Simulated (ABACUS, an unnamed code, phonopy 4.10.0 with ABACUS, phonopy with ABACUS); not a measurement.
# AgBr (F-43m): what a setting does to phonons from forces

Which setting is enough for the force constants of AgBr (F-43m)?

Program: ABACUS 3.10.1. Level of theory: DFT LDA, scalar-relativistic, plane waves, PseudoDojo norm-conserving pseudopotentials (first level). Results are calculated unless marked as measured.

Report form: the programs' logs are mostly left out.

### Step 1. Set-up

It takes space group F-43m (No. 216, cubic). The conventional cell has a = 6.240 Å, b = 6.240 Å, c = 6.240 Å, α = 90.00°, β = 90.00°, γ = 90.00°. Nearest to Ag lie 4 Br at 2.70 Å. Br has 4 Ag at 2.70 Å nearest. Farther neighbours and most contacts between anions are not listed.

### Step 2. A first look

A cheap run with smearing and empty bands tells whether the crystal has a gap, which sets the smearing width and the k meshes later on.

This step: DFT LDA, scalar-relativistic, plane waves, PAW; PAW set soft_1 (unnamed code).

input.yaml reads:

```yaml
crystal:
  lattice:
    - [-3.11989634, 0.0, 3.11989634]
    - [0.0, 3.11989634, 3.11989634]
    - [-3.11989634, 3.11989634, 0.0]
  atoms:
    - { symbol: Ag, position: [0.0, 0.0, 0.0] }
    - { symbol: Br, position: [0.75, 0.75, 0.75] }
kpoints:
  mp_grid: { grid: [6, 6, 6] }
hamiltonian:
  xc: lda
  pseudopotentials: { kind: paw, paw: { folder: soft_1 }, xc_functional: pbe }
scf:
  occupations: { method: gaussian, width: 0.1 }
output:
  forces: true
  stress: true
  eigenvalues: true
```

The run is started by

```bash
dft run input.yaml --threads 2 --pin off --max-ram 5120MiB --backend cpu --events-out ev --progress --plain --runs-dir out
```

Wall time 1.8 s (2 threads of Intel Xeon Platinum 8488C (Sapphire Rapids), shared host); peak memory 0.36 GiB.

Worked out from the results:

```
pressure          : -3.529 GPa
volume per atom   : 30.37 Å³
gap on the k-mesh : 0.7870 eV
```

A gap of 0.79 eV opens on this mesh, so the crystal is taken as an insulator; the start stands at -3.5 GPa.

### Step 3. Relaxing the cell, ABACUS LDA

A level has its own equilibrium cell, which is sought here. Plane waves with PseudoDojo NC potentials: the basis doesn't move with the atoms and converges with the cutoff.

This step: DFT LDA, scalar-relativistic, plane waves, PseudoDojo norm-conserving pseudopotentials (ABACUS 3.10.1).

relax.py reads:

```python
import os
import numpy as np
from ase.io import read, write
import re
import subprocess
from ase.calculators.calculator import Calculator, all_changes
from ase.data import atomic_masses, atomic_numbers
from ase.units import Bohr, GPa
from ase.constraints import FixSymmetry
from ase.optimize import BFGS
from ase.filters import FrechetCellFilter

INPUT = """INPUT_PARAMETERS
calculation scf
basis_type pw
dft_functional lda
ecutwfc 90.0
pseudo_dir ../pseudo
smearing_method gauss
smearing_sigma 0.002
scf_thr 1e-10
scf_nmax 200
mixing_type broyden
mixing_beta 0.5
symmetry 1
cal_force 1
cal_stress 1
"""
KPT = "K_POINTS\n0\nGamma\n6 6 6 0 0 0\n"


class Abacus(Calculator):
    implemented_properties = ['energy', 'free_energy', 'forces', 'stress']

    def calculate(self, atoms=None, properties=None, system_changes=all_changes):
        super().calculate(atoms, properties, system_changes)
        a, d = self.atoms, self.directory
        elements = list(dict.fromkeys(a.symbols))
        stru = 'ATOMIC_SPECIES\n' + ''.join(f'{e} {atomic_masses[atomic_numbers[e]]:.4f} {e}.upf\n' for e in elements)
        stru += f'\nLATTICE_CONSTANT\n{1 / Bohr:.10f}\n\nLATTICE_VECTORS\n' + ''.join('%.10f %.10f %.10f\n' % tuple(v) for v in a.cell)
        stru += '\nATOMIC_POSITIONS\nDirect\n'
        for e in elements:
            x = a.get_scaled_positions(wrap=False)[a.symbols == e]
            stru += f'\n{e}\n0.0\n{len(x)}\n' + ''.join('%.10f %.10f %.10f 1 1 1\n' % tuple(v) for v in x)
        os.makedirs(d, exist_ok=True)
        for name, text in (('INPUT', INPUT), ('KPT', KPT), ('STRU', stru)):
            open(f'{d}/{name}', 'w').write(text)
        subprocess.run('abacus > abacus.out', shell=True, cwd=d, check=True)
        log = open(f'{d}/OUT.ABACUS/running_scf.log').read()
        if 'convergence has not been achieved' in log:
            raise RuntimeError('SCF not converged')
        rows = lambda head, n, k: np.array([l.split()[-3:] for l in log.split(head)[-1].split('\n') if len(l.split()) == k and re.search(r'\d\.\d', l)][:n], float)
        self.results['energy'] = self.results['free_energy'] = float(re.findall(r'!FINAL_ETOT_IS\s+(\S+)', log)[-1])
        self.results['forces'] = rows('TOTAL-FORCE (eV/Angstrom)', len(a), 4)
        if 'TOTAL-STRESS' in log:
            self.results['stress'] = -rows('TOTAL-STRESS (KBAR)', 3, 3).flat[[0, 4, 8, 5, 2, 1]] * 0.1 * GPa


def calculator(label):
    return Abacus(directory=label)

atoms = read('POSCAR')
atoms.set_constraint(FixSymmetry(atoms, symprec=1e-3))
atoms.calc = calculator('relax')
opt = BFGS(FrechetCellFilter(atoms), trajectory='relax.traj')
if not opt.run(fmax=0.002, steps=80):
    raise RuntimeError('relaxation not converged')
print('cell', atoms.cell.cellpar().round(4), 'volume per atom', round(atoms.get_volume() / len(atoms), 4))
```

POSCAR reads:

```
Ag Br
 1.0000000000000000
    -3.1198963399999999    0.0000000000000000    3.1198963399999999
     0.0000000000000000    3.1198963399999999    3.1198963399999999
    -3.1198963399999999    3.1198963399999999    0.0000000000000000
 Ag  Br 
   1   1
Direct
 -0.0000000000000000  0.0000000000000000 -0.0000000000000000
  0.7500000000000000  0.7500000000000000  0.7500000000000000
```

The run is started by

```bash
OMP_NUM_THREADS=2 python relax.py
```

Hardware: 2 threads.

The run was cut off at its time limit.

No relaxed cell came of it, so the runs below take the starting cell.

### Step 4. Forces on displaced atoms, k mesh 2×2×2

At the zone centre all cells move alike, so single atoms of the unit cell are moved, by 0.02 Å along the few directions that symmetry leaves unlike. No relaxation ended before, so this is the starting cell.

forces.py, as its differences from relax.py of step 3:

```diff
@@ -8,5 +8,3 @@
 from ase.units import Bohr, GPa
-from ase.constraints import FixSymmetry
-from ase.optimize import BFGS
-from ase.filters import FrechetCellFilter
+from glob import glob
 
@@ -16,3 +14,3 @@
 dft_functional lda
-ecutwfc 90.0
+ecutwfc 78.0
 pseudo_dir ../pseudo
@@ -26,5 +24,5 @@
 cal_force 1
-cal_stress 1
+cal_stress 0
 """
-KPT = "K_POINTS\n0\nGamma\n6 6 6 0 0 0\n"
+KPT = "K_POINTS\n0\nGamma\n2 2 2 0 0 0\n"
 
@@ -61,8 +59,8 @@
 
-atoms = read('POSCAR')
-atoms.set_constraint(FixSymmetry(atoms, symprec=1e-3))
-atoms.calc = calculator('relax')
-opt = BFGS(FrechetCellFilter(atoms), trajectory='relax.traj')
-if not opt.run(fmax=0.002, steps=80):
-    raise RuntimeError('relaxation not converged')
-print('cell', atoms.cell.cellpar().round(4), 'volume per atom', round(atoms.get_volume() / len(atoms), 4))
+forces = []
+for name in sorted(glob('POSCAR-*')):
+    atoms = read(name, format='vasp')
+    atoms.calc = calculator(name.replace('POSCAR', 'disp'))
+    forces.append(atoms.get_forces())
+    print(name, 'energy', round(atoms.get_potential_energy(), 6), 'eV  largest force', round(float(abs(forces[-1]).max()), 5), 'eV/A', flush=True)
+np.save('forces.npy', np.array(forces))
```

POSCAR is that of step 3.

displace.py reads:

```python
import phonopy
from phonopy.interface.calculator import read_crystal_structure, write_supercells_with_displacements

cell, info = read_crystal_structure('POSCAR', interface_mode='vasp')
ph = phonopy.Phonopy(cell, supercell_matrix=[1, 1, 1], primitive_matrix='P')
ph.generate_displacements(distance=0.02)
write_supercells_with_displacements('vasp', ph.supercell, ph.supercells_with_displacements)
ph.save('phonopy_disp.yaml')
print(len(ph.supercells_with_displacements), 'displaced supercells of', len(ph.supercell), 'atoms')
```

The run is started by

```bash
python displace.py
OMP_NUM_THREADS=2 python forces.py
```

Worked out from the results:

```yaml
net_force_left_over_by_displaced_cell: 0, 0 eV/Å
```

The largest force component is 0.020 eV/Å.

### Step 5. From forces to phonons, k mesh 2×2×2

Forces over shifts give the constants, symmetry fills in the rest, and the drift of the forces is removed so that the acoustic modes vanish at Γ.

phonons.py reads:

```python
import numpy as np
import phonopy

ph = phonopy.load('phonopy_disp.yaml', produce_fc=False, is_nac=False)
f = np.load('forces.npy')
ph.forces = f - f.mean(axis=1, keepdims=True)
ph.produce_force_constants()
ph.symmetrize_force_constants()
ph.run_qpoints([[0, 0, 0]])
print('THz', np.round(ph.qpoints.frequencies[0], 3))
ph.set_irreps([0, 0, 0], degeneracy_tolerance=0.05)
ph.show_irreps()
```

The run is started by

```bash
python phonons.py
```

Numbers from this step:

* highest optical zone-centre mode (no LO-TO term): 91.22 cm⁻¹
* lowest optical zone-centre mode: 91.22 cm⁻¹

No LO-TO term; unit eigenvectors of the mass-weighted matrix. Modes at Γ, with each element's share of the kinetic energy:

| mode | frequency (cm⁻¹) | symmetry | Ag % | Br % |
| --- | --- | --- | --- | --- |
| 1 | 0.0 | T2 | 57 | 43 |
| 2 | 0.0 | T2 | 57 | 43 |
| 3 | 0.0 | T2 | 57 | 43 |
| 4 | 91.2 | T2 | 43 | 57 |
| 5 | 91.2 | T2 | 43 | 57 |
| 6 | 91.2 | T2 | 43 | 57 |

Displacements in mode 4 (91.2 cm⁻¹), the largest set to 1:
```
Ag1  0.00  0.00 -0.74
Br2  0.00  0.00  1.00
```

The lowest optical mode at Γ lies at 91 cm⁻¹.

### Step 6. Forces on displaced atoms, k mesh 3×3×3

Forces are sums over the zone, so the k mesh is scanned at a fixed cell. No relaxation ended before, so this is the starting cell.

forces.py: that of step 4 with these lines changed.

```diff
@@ -26,3 +26,3 @@
 """
-KPT = "K_POINTS\n0\nGamma\n2 2 2 0 0 0\n"
+KPT = "K_POINTS\n0\nGamma\n3 3 3 0 0 0\n"
```

POSCAR is that of step 4.

displace.py is that of step 4.

The run is started by

```bash
python displace.py
OMP_NUM_THREADS=2 python forces.py
```

Hardware: 2 threads.

The largest force component is 0.021 eV/Å.

### Step 7. From forces to phonons, k mesh 3×3×3

phonons.py is that of step 5.

The run is started by

```bash
python phonons.py
```

The highest optical mode goes from 91.2 cm⁻¹ in the first run to 92.8 cm⁻¹ in the same cell.

### Step 8. The two compared: ABACUS LDA PseudoDojo 78, k 2x2x2 and ABACUS LDA PseudoDojo 78, k 3x3x3

Modes are matched by rank at each shared wavevector, so modes of unlike symmetry can be paired where their order differs.

Numbers from this step:

| Property | Result |
| --- | --- |
| root-mean-square difference | 1.58 cm⁻¹ |
| largest difference | 1.58 cm⁻¹ |

Mode numbers are those of the first run; the acoustic modes at Γ are left out. Frequencies side by side, by row:

| q (reciprocal lattice) | mode | ABACUS LDA PseudoDojo 78, k 2x2x2 (cm⁻¹) | ABACUS LDA PseudoDojo 78, k 3x3x3 (cm⁻¹) |
| --- | --- | --- | --- |
| 0 0 0 | 4 | 91.22 | 92.8 |
| 0 0 0 | 5 | 91.22 | 92.8 |
| 0 0 0 | 6 | 91.22 | 92.8 |

The largest difference on the solved modes is 1.58 cm⁻¹, 1.7 % of the first level's highest frequency.

### Step 9. Displaced cells, k mesh 4×4×4

No relaxation ended before, so this is the starting cell.

forces.py: that of step 6 with these lines changed.

```diff
@@ -26,3 +26,3 @@
 """
-KPT = "K_POINTS\n0\nGamma\n3 3 3 0 0 0\n"
+KPT = "K_POINTS\n0\nGamma\n4 4 4 0 0 0\n"
```

POSCAR is that of step 6.

displace.py is that of step 6.

The run is started by

```bash
python displace.py
OMP_NUM_THREADS=2 python forces.py
```

The largest force component is 0.021 eV/Å.

### Step 10. Force constants by phonopy, k mesh 4×4×4

phonons.py is that of step 7.

The run is started by

```bash
python phonons.py
```

The highest optical mode goes from 91.2 cm⁻¹ in the first run to 94.1 cm⁻¹ in the same cell.

### Step 11. Side by side: ABACUS LDA PseudoDojo 78, k 2x2x2 and ABACUS LDA PseudoDojo 78, k 4x4x4

Modes are paired by rank here, not by symmetry.

Worked out from the results:

- root-mean-square difference: 2.89 cm⁻¹
- largest difference: 2.89 cm⁻¹

Mode numbers are those of the first run; the acoustic modes at Γ are left out. Frequencies side by side, by row:

| q (reciprocal lattice) | mode | ABACUS LDA PseudoDojo 78, k 2x2x2 (cm⁻¹) | ABACUS LDA PseudoDojo 78, k 4x4x4 (cm⁻¹) |
| --- | --- | --- | --- |
| 0 0 0 | 4 | 91.22 | 94.11 |
| 0 0 0 | 5 | 91.22 | 94.11 |
| 0 0 0 | 6 | 91.22 | 94.11 |

The largest difference on the solved modes is 2.9 cm⁻¹, 3.2 % of the first level's highest frequency.

### Step 12. Displaced cells, k mesh 6×6×6

forces.py: that of step 9 with these lines changed.

```diff
@@ -26,3 +26,3 @@
 """
-KPT = "K_POINTS\n0\nGamma\n4 4 4 0 0 0\n"
+KPT = "K_POINTS\n0\nGamma\n6 6 6 0 0 0\n"
```

POSCAR is that of step 9.

displace.py is that of step 9.

The run is started by

```bash
python displace.py
OMP_NUM_THREADS=2 python forces.py
```

The largest force component is 0.021 eV/Å.

### Step 13. Force constants by phonopy, k mesh 6×6×6

phonons.py is that of step 10.

The run is started by

```bash
python phonons.py
```

The highest optical mode goes from 91 cm⁻¹ in the first run to 95 cm⁻¹ in the same cell.

### Step 14. Side by side: ABACUS LDA PseudoDojo 78, k 2x2x2 and ABACUS LDA PseudoDojo 78, k 6x6x6

Worked out from the results:

```yaml
root_mean_square_difference: 3.47 cm⁻¹
largest_difference: 3.47 cm⁻¹
```

Optical modes, paired by symmetry label. Frequencies side by side, by row:

| q (reciprocal lattice) | mode | ABACUS LDA PseudoDojo 78, k 2x2x2 (cm⁻¹) | ABACUS LDA PseudoDojo 78, k 6x6x6 (cm⁻¹) |
| --- | --- | --- | --- |
| 0 0 0 | 4 | 91.22 | 94.69 |
| 0 0 0 | 5 | 91.22 | 94.69 |
| 0 0 0 | 6 | 91.22 | 94.69 |

The largest difference on the solved modes is 3.5 cm⁻¹, 3.8 % of the first level's highest frequency, on a mode that goes from 91 to 95 cm⁻¹.

### Step 15. All levels side by side

Results are set side by side.

Optical modes at the zone centre, no LO-TO term. Levels:

| level | volume (Å³/atom) | highest (cm⁻¹) | median (cm⁻¹) | lowest optical (cm⁻¹) | imaginary modes |
| --- | --- | --- | --- | --- | --- |
| ABACUS LDA PseudoDojo 78, k 2x2x2 | 30.37 | 91.2 | 91.2 | 91.2 | 0 |
| ABACUS LDA PseudoDojo 78, k 3x3x3 | 30.37 | 92.8 | 92.8 | 92.8 | 0 |
| ABACUS LDA PseudoDojo 78, k 4x4x4 | 30.37 | 94.1 | 94.1 | 94.1 | 0 |
| ABACUS LDA PseudoDojo 78, k 6x6x6 | 30.37 | 94.7 | 94.7 | 94.7 | 0 |

The highest mode spans 91.2 to 94.7 cm⁻¹ over the rows.

### Step 16. Results

```yaml
highest_and_lowest_optical_mode_abacus_lda_pseudodojo_78_k_2x2x2: 91 and 91 cm⁻¹
highest_and_lowest_optical_mode_abacus_lda_pseudodojo_78_k_3x3x3: 93 and 93 cm⁻¹
highest_and_lowest_optical_mode_abacus_lda_pseudodojo_78_k_4x4x4: 94 and 94 cm⁻¹
highest_and_lowest_optical_mode_abacus_lda_pseudodojo_78_k_6x6x6: 95 and 95 cm⁻¹
highest_optical_zone_centre_mode_no_lo_to_term_first_level: 91.2 cm⁻¹
```

No other member stays within 1 cm⁻¹ of the first run. With ABACUS LDA the optical modes of AgBr at the zone centre lie at 91 cm⁻¹, so it is stable at Γ. Without the LO-TO term the highest polar mode is the transverse one. No row of the table has an imaginary mode at the zone centre; other wavevectors were not solved. Against the first run, k 3x3x3 comes nearest (1.6 cm⁻¹ at most) and k 6x6x6 is farthest (3.5 cm⁻¹). The first run is the reference of this series, not a converged limit; all members share the starting cell, since no relaxation ended. These are harmonic frequencies in the cell as listed, which was not relaxed: anharmonic shifts and linewidths are left out, and soft modes can hang on that cell. The unnamed code's run uses PAW files made for PBE under another functional. The structure comes from a database and need not be the phase that is stable at ambient conditions.

[Host names and launcher messages were left out of these logs when they were recorded.]

[Logs are printed without paths, hosts, clocks, repeated set-up lines and the standing remarks that a program may print on its own settings, such as how far it seeks lower states.]

[Hosts, paths, dates, database ids (printed as entryN), source tags and the programs' standing remarks are cut or masked in the printed files.]
